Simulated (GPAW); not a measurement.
Entries from a set of simulations; values are calculated unless marked as measured.

```json
{"subject": "How the form of the self-energy moves the gap of Sr2TaGaO6 (I4/m)", "lattice_ang": [[-2.7877, 2.7877, 3.9474], [2.7877, -2.7877, 3.9474], [2.7877, 2.7877, -3.9474]], "atoms": [["Sr", 0.75, 0.25, 0.5], ["Sr", 0.25, 0.75, 0.5], ["Ta", 0.5, 0.5, 0.0], ["Ga", 0.0, 0.0, 0.0], ["O", 0.2499, 0.2499, 0.0], ["O", 0.7501, 0.7501, 0.0], ["O", 0.2327, 0.2671, 0.4998], ["O", 0.2671, 0.7673, 0.0344], ["O", 0.7673, 0.7329, 0.5002], ["O", 0.7329, 0.2327, 0.9656]], "method": "DFT, LDA, plane waves, PAW (and 1 further level or step)", "program": "GPAW 26.7.0", "settings_of_one_run": "cutoff 600 eV, GPAW PAW setups 1.2.1 data release, 4×4×4 k-mesh, nbands 209", "cost": "4 runs, 28 min in all on 4 MPI ranks of Intel Xeon 6975P-C (Granite Rapids), shared host (the runs of this entry)", "notes": "The cell and positions come from the Crystallography Open Database and are kept as given unless a step says otherwise. Limits: no spin-orbit coupling. Bands and cutoff are finite, so the gap is not at the basis limit. The miss can reach some tenths of an eV and take either sign; the mesh is an error of its own.", "results": {"g0w0_godby_needs_plasmon_pole": "5.968 eV", "g0w0_full_frequency_hilbert_transform": "5.905 eV", "g0w0_multipole": "5.897 eV", "known_limits": "not at the basis limit; no spin-orbit coupling"}}
```

[Paths, hosts, dates, memory and timing lines, banners, echoed tables and standing remarks are left out of the program output.]

[Logs are printed without paths, hosts, clocks, repeated set-up lines and the standing remarks that a program may print on its own settings, such as how far it seeks lower states.]

[Runs of the session that timed out or met a known fault of the program may be left out.]

[Hosts, paths, dates, database ids (printed as entryN), source tags and the programs' standing remarks are cut or masked in the printed files.]
